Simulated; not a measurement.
# S_Cd (+1) in a 72-atom cell of CdS (P6_3mc), part 2 of 2

One charge state (+1) of a antisite in CdS (P6_3mc), run in a cell of 72 host atoms with 1 Cd taken out and 1 S put in.

Plane-wave PAW DFT, r2SCAN; relaxation and single points of a defect supercell at fixed charge in a uniform background.

So far. Step 2 (Relaxing the atoms, r2SCAN): Among the atoms that came to bonding distance: S11–S38 2.09 Å (from 2.54); S43–S38 2.09 Å (from 2.54).

**3. Single point on the relaxed structure**

Level of this step: plane-wave PAW DFT, r2SCAN; single point of a charged defect supercell on the structure relaxed with r2SCAN; PAW set soft_1.

Defect states can disperse in a cell of this size, so the energy is taken again at a 2×2×2 shifted mesh, on the relaxed structure. This run also reports how far each state near the gap is spread, and the spin density at the nuclei.

The sampling is now a 2×2×2 shifted mesh.

qp1_M1.point/input.yaml

```yaml
crystal:
  checkpoint: "../qp1_M1.relax.run"
  host: checkpoint
total_charge: 1
basis:
  ecutwfc: 500
  xc_grid: 2
hamiltonian:
  xc: r2scan
  pseudopotentials: { kind: paw, paw: { folder: soft_1 } }
kpoints:
  mp_grid: { grid: [2, 2, 2], shift: [0.5, 0.5, 0.5] }
magnetization:
  spin_polarized: true
  initial_magnetization: 1
  spin_locking: { lock_magnetization: hard }
scf:
  occupations: { method: fermi_dirac, width: 0.01 }
  max_iter: 80
output:
  forces: true
  eigenvalues: true
  charged_corrections:
    epsilon: [6.29, 6.29, 6.38]
    static_epsilon: [9.82, 9.82, 10.49]
    defect_position: [0.444444, 0.555556, 0.500053]
  eigenstates: { localisation: true }
  populations: true
  efg: {}
checkpoint:
  read: "../qp1_M1.relax.run"
  write: "../qp1_M1.point.run"
  compress: false
  write_wavefunctions: false
  write_every: 100000
```

Command:

```bash
dft run input.yaml --threads 6 --pin off --max-ram 37683MiB --backend cuda --events-out ev --progress --plain --runs-dir out
```

Numbers of over 12 decimals in the logs are rounded to 6 here.

Output:

```text
[...]
crystal.checkpoint: the structure is that of <dir>, a `relax` run, at its step 11: its result, under r2scan at a charge of 1 e; 72 atoms read, 0 with a starting moment; crystal.structure_sha256 for this input is
Cd: output.efg is read without spin–orbit coupling, which moves field gradients at and beside such atoms by some per cent and up to a factor of two; PAW files take it under magnetization.noncollinear and magnetization.spin_orbit
[...]
concurrent solve slots: 4 of 6 are kept, ahead of what memory takes: no pass of the eigensolver takes more rounds on 4
[...]
GPU FFT provider: cuFFT
GPU libraries: cuBLAS 13.8.2, cuFFT 12.4.0, cuSOLVER 12.3.4
Crystal: 72 atoms, lattice volume = 1829.072 Å³
Basis set: ecut = 500 eV, 46549 PW (Γ), exchange–correlation on 192×192×200 points (8 copies of the dense FFT grid, shifted against one another)
Bands: 554, of which v1, the nominal top of the filled ones, is band 461 counted from 1 (460 counted from 0)
Symmetry: 1 space group operations
[...]
k-points: 4 of 8 (time reversal used)
[...]
Stability of the state it starts from, as read at its close in the collinear treatment: not read, because the mixer in use, unlike msr1, does not test its closes by its own steps (another_mixer); its run was given moments
Starting moments: Σ|m| = 1 μB on 72 of 72 sites; this step starts from the density that it was given
[...]
GPU buffer pool allocated for 921600 grid points (all kernels)
[...]
SCF iter  12: F=-322964.819617 eV  HF=-322964.819617 eV  |F-HF|=7.63e-9  |Δ(HF+E_count)|=   1.53e-8  Δρ=3.88e-7 (↑2.79e-7 ↓3.88e-7)  dr2=8.98e-9  dr2_τ=8.26e-11  dr2_m=4.42e-10  M=1.000 μB ∫|m|=1.173 μB  ethr=1.95e-12  ⟨swp⟩=3.5  Hψ=10982  notcnv=0
SCF 1 converged in 12 iterations: F = -322964.819617 eV  dr2 = 8.98e-9
[...]
this state was not tested for a lower state beside it, because the mixer in use, unlike msr1, does not test its closes by its own steps (another_mixer; see scf.mixing.algorithm and scf.lower_state_search)
SCF converged after 12 iterations
Magnetization: 1.0000 μB (461.0000 up, 460.0000 down)
Absolute magnetization: 1.1743 μB (∫|ρ↑−ρ↓|, with the PAW one-centre terms)
[...]
Per-site moments (μB) at R_I (Å): [(4.5988578329522395e-5, 1.041201), (0.000330948, 1.045614), (0.000258796, 1.033158), [... 69 left out ...]
Free energy (F): -322964.819617 eV
[...]
Internal energy: -322964.819617 eV  (E = F + TS)
E sigma→0 (E₀):  -322964.819617 eV
Fermi energy:    6.715712 (↑ 7.240257, ↓ 6.627187) eV
[...]
--- Forces (eV/Å), atoms counted from 1 ---
  atom   1  Cd    -0.01755246     0.00792287     0.02244596
  atom   2  Cd     0.01790662    -0.00577575     0.01248666
  [... 3 atoms left out ...]
  atom   6  Cd     0.01352326    -0.01413318     0.01388233
  [... 4 atoms left out ...]
  atom  11  S      0.01174782     0.01264854    -0.00255346
  [... 1 atom left out ...]
  atom  13  Cd    -0.02179690     0.01212896     0.00456759
  [... 21 atoms left out ...]
  atom  35  S     -0.00368037     0.00106233    -0.01812674
  [... 1 atom left out ...]
  atom  37  Cd    -0.01666179     0.00573486     0.00912638
  atom  38  S     -0.01263061     0.00330041    -0.00284316
  [... 1 atom left out ...]
  atom  40  S      0.01445824    -0.00219439    -0.00494073
  [... 2 atoms left out ...]
  atom  43  S     -0.00546557    -0.01225720    -0.00328486
  [... 1 atom left out ...]
  atom  45  Cd    -0.01971380     0.00382087     0.00397784
  [... 24 atoms left out ...]
  atom  70  Cd     0.02293681    -0.00654803     0.01221682
  [... 2 atoms left out ...]
  max |Σ_I F_I| component: 1.32e-2 eV/Å
--- PAW observables at the nuclei: V_zz in 10²¹ V/m², potentials from the cell's mean, atoms counted from 1 ---
  [... 10 lines on atoms farther from the defect left out ...]
  atom   6  Cd V_zz =   +14.877406   η = 0.3055   by run symmetry: allowed
            electrostatic potential = -7703.550915 V   contact ρ = 1092709.691156 e/Å³   contact ρ_s (e/Å³): all electrons -0.007925, valence -0.006691
  [... 8 lines on atoms farther from the defect left out ...]
  atom  11  S  V_zz =   +20.482070   η = 0.1587   by run symmetry: allowed
[...]
atom  13  Cd V_zz =    -2.962865   η = 0.6607   by run symmetry: allowed
[...]
atom  35  S  V_zz =    -2.410209   η = 0.2107   by run symmetry: allowed
[...]
atom  37  Cd V_zz =    +1.978971   η = 0.4007   by run symmetry: allowed
[...]
atom  38  S  V_zz =   -20.314284   η = 0.6286   by run symmetry: allowed
[...]
atom  40  S  V_zz =    +1.096785   η = 0.7208   by run symmetry: allowed
[...]
atom  43  S  V_zz =   +20.567976   η = 0.1687   by run symmetry: allowed
[...]
atom  45  Cd V_zz =    -2.916365   η = 0.6466   by run symmetry: allowed
[...]
atom  70  Cd V_zz =   +15.566400   η = 0.2832   by run symmetry: allowed
[...]
F Makov-Payne    = n/a  (the rows are of the electrons' constant alone; dft place-levels tells what screens the charge)
[...]
--- Band table (eV; the first three rows and the last of 8) ---
[...]
[... further k-points left out ...]
--- Löwdin populations: 72 sites ---
  site symbol       q [e]    m [muB]
     0     Cd     18.6953     0.0000
     1     Cd     18.6993     0.0001
  [... 3 atoms left out ...]
     5     Cd     18.7154    -0.0000
  [... 4 atoms left out ...]
    10      S      6.5333     0.0508
  [... 1 atom left out ...]
    12     Cd     18.6950    -0.0009
  [... 21 atoms left out ...]
    34      S      7.0055     0.1669
  [... 1 atom left out ...]
    36     Cd     18.6942     0.0022
    37      S      5.6467     0.3596
  [... 1 atom left out ...]
    39      S      6.9658     0.2461
  [... 2 atoms left out ...]
    42      S      6.5310     0.0512
  [... 1 atom left out ...]
    44     Cd     18.6949    -0.0008
  [... 24 atoms left out ...]
    69     Cd     18.7164    -0.0000
  [... 2 atoms left out ...]
  spilling = 0.007049 (of n_electrons = 921.000000)
```

Wall time 43 s (1 × NVIDIA H100 80GB HBM3 with 6 threads of AMD EPYC 7R13 (Zen 3), shared host); peak memory 5.9 GiB; 3.3 min of CPU time.

Under r2SCAN at a 2×2×2 shifted mesh the largest force component on this structure is 0.04 eV/Å.

States next to the filling edge at the first k-point, on the run's own zero (eigenstates.tsv). The participation number counts the atoms that a state is spread over, of 72; bands count from 0.

| spin | band | energy (eV) | occupation | participation | largest share on | share |
| --- | --- | --- | --- | --- | --- | --- |
| down | 454 | 5.796 | 1.00 | 39.2 | S15 | 0.05 |
| down | 455 | 5.828 | 1.00 | 45.8 | S71 | 0.04 |
| down | 456 | 5.854 | 1.00 | 37.5 | S20 | 0.05 |
| down | 457 | 5.973 | 1.00 | 43.5 | S35 | 0.06 |
| down | 458 | 6.024 | 1.00 | 41.2 | S40 | 0.05 |
| down | 459 | 6.249 | 1.00 | 6.1 | S35 | 0.32 |
| down | 460 | 7.013 | 0.00 | 6.3 | S38 | 0.30 |
| down | 461 | 8.572 | 0.00 | 5.2 | S38 | 0.32 |
| down | 462 | 8.858 | 0.00 | 54.9 | Cd70 | 0.05 |
| down | 463 | 9.293 | 0.00 | 16.9 | S38 | 0.18 |
| down | 464 | 9.473 | 0.00 | 43.6 | Cd6 | 0.07 |
| up | 455 | 5.814 | 1.00 | 44.9 | S39 | 0.04 |
| up | 456 | 5.842 | 1.00 | 39.4 | S35 | 0.05 |
| up | 457 | 5.911 | 1.00 | 22.0 | S40 | 0.15 |
| up | 458 | 5.989 | 1.00 | 35.2 | S35 | 0.10 |
| up | 459 | 6.022 | 1.00 | 36.0 | S35 | 0.09 |
| up | 460 | 6.429 | 1.00 | 8.0 | S38 | 0.23 |
| up | 461 | 8.397 | 0.00 | 4.9 | S38 | 0.33 |
| up | 462 | 8.841 | 0.00 | 52.5 | Cd70 | 0.05 |
| up | 463 | 9.247 | 0.00 | 15.5 | S38 | 0.19 |
| up | 464 | 9.464 | 0.00 | 42.7 | Cd70 | 0.07 |
| up | 465 | 9.580 | 0.00 | 52.8 | S38 | 0.05 |

Under r2SCAN at the first k-point of a 2×2×2 shifted mesh, the highest filled state is spin up, spread over 8 of 72 atoms, and the lowest empty one, 0.58 eV above it, is spin down, spread over 6 of 72 atoms.

Valence electrons by atom (Löwdin), nearest atoms first, with the excess over far atoms of the same element, which can also hold differences between inequivalent host sites (the log counts sites from 0):

| atom | distance from the centre (Å) | electrons | excess |
| --- | --- | --- | --- |
| S38 | 0.46 | 5.647 | -1.459 |
| S43 | 2.36 | 6.531 | -0.575 |
| S11 | 2.38 | 6.533 | -0.573 |
| S40 | 2.68 | 6.966 | -0.140 |
| S35 | 2.70 | 7.005 | -0.101 |
| Cd37 | 4.16 | 18.694 | -0.003 |
| Cd45 | 4.18 | 18.695 | -0.003 |
| Cd6 | 4.18 | 18.715 | 0.018 |

The largest moments in the atoms' spheres: S38 0.21, S40 0.17, S35 0.11, S43 0.03, S11 0.03, S39 0.01 μB.

Isotropic hyperfine couplings from the contact spin densities (Fermi contact term with core polarisation, no dipolar part), the largest:

| atom | isotope | distance from the centre (Å) | contact spin density (e/Å³) | A (MHz) |
| --- | --- | --- | --- | --- |
| S40 | 33S | 2.68 | 0.940 | 47.9 |
| Cd13 | 111Cd | 4.18 | -0.291 | 41.0 |
| Cd45 | 111Cd | 4.18 | -0.289 | 40.8 |
| Cd41 | 111Cd | 4.28 | 0.279 | -39.4 |
| Cd9 | 111Cd | 4.29 | 0.274 | -38.7 |
| S35 | 33S | 2.70 | 0.686 | 34.9 |
| S38 | 33S | 0.46 | 0.623 | 31.7 |
| Cd33 | 111Cd | 4.21 | -0.214 | 30.2 |
| Cd46 | 111Cd | 4.28 | 0.209 | -29.5 |
| Cd14 | 111Cd | 4.30 | 0.203 | -28.6 |

From the caveats of place-levels on the r2SCAN run of this state at a 2×2×2 shifted mesh, each cut to its opening words:

- charge +1 (1 μB): flagged: stability check not made

**4. Summary of results**

```
charge                                                                 : +1
total moment                                                           : 1.00 μB, locked in the input
energy gained in the first finished relaxation of this state as set up : 1.60 eV, from the randomly displaced start
largest displacement from the ideal sites                              : 0.46 Å
neighbours of S38                                                      : S 2.09, S 2.09, S 2.96, S 3.00, Cd 3.97, Cd 3.97, Cd 3.98, Cd 3.98 Å
correction by place-levels, image charge and alignment (r2SCAN)        : 0.04 eV
move of S38 off its site                                               : 0.46 Å
highest filled state at the first k-point                              : spin up, spread over 8 of 72 atoms
lowest empty state at the first k-point                                : 0.58 eV above it, spin down, spread over 6 of 72 atoms
largest moment in an atom's sphere                                     : 0.21 μB on S38
largest contact hyperfine coupling                                     : 48 MHz (33S, S40)
```

In words: At charge +1 the cell relaxes by 1.60 eV from its start (a figure that depends in part on that start) in its first finished relaxation; after the last one (r2SCAN) atoms stand up to 0.46 Å from the ideal sites; at the first k-point the highest filled state is spread over 8 of 72 atoms and the lowest empty one lies 0.58 eV above it. place-levels (r2SCAN) holds charge +1 at 1 μB, and puts (+2/+1) at -0.11 eV and (+1/0) at 0.41 eV above the valence top, with a gap of 1.63 eV. The energy fell by 1.603 eV from the randomly displaced start; against the sites as typed, S38 ends farthest off, by 0.46 Å, once the mean shift is taken out. Against a neutral run at the same places, place-levels reads the difference in charge as narrow (1.41 Å where it is widest against the cell, wide from 2.34 Å); the carrier so read can be that of either run. Limits: r2SCAN makes the gap too small and tends to spread out bound carriers; spin–orbit coupling, which can matter with heavy atoms, is left out.

[Logs are printed without paths, hosts, clocks, repeated set-up lines and the standing remarks that a program may print on its own settings, such as how far it seeks lower states.]

[Hosts, paths, dates, database ids (printed as entryN), source tags and the programs' standing remarks are cut or masked in the printed files.]

[A defect's name tells the site on which it was built; relaxed atoms can leave that site.]

[For some hosts the program warned that the k-mesh of the response run may be too coarse for force constants and the static dielectric constant; such warnings are not shown here.]
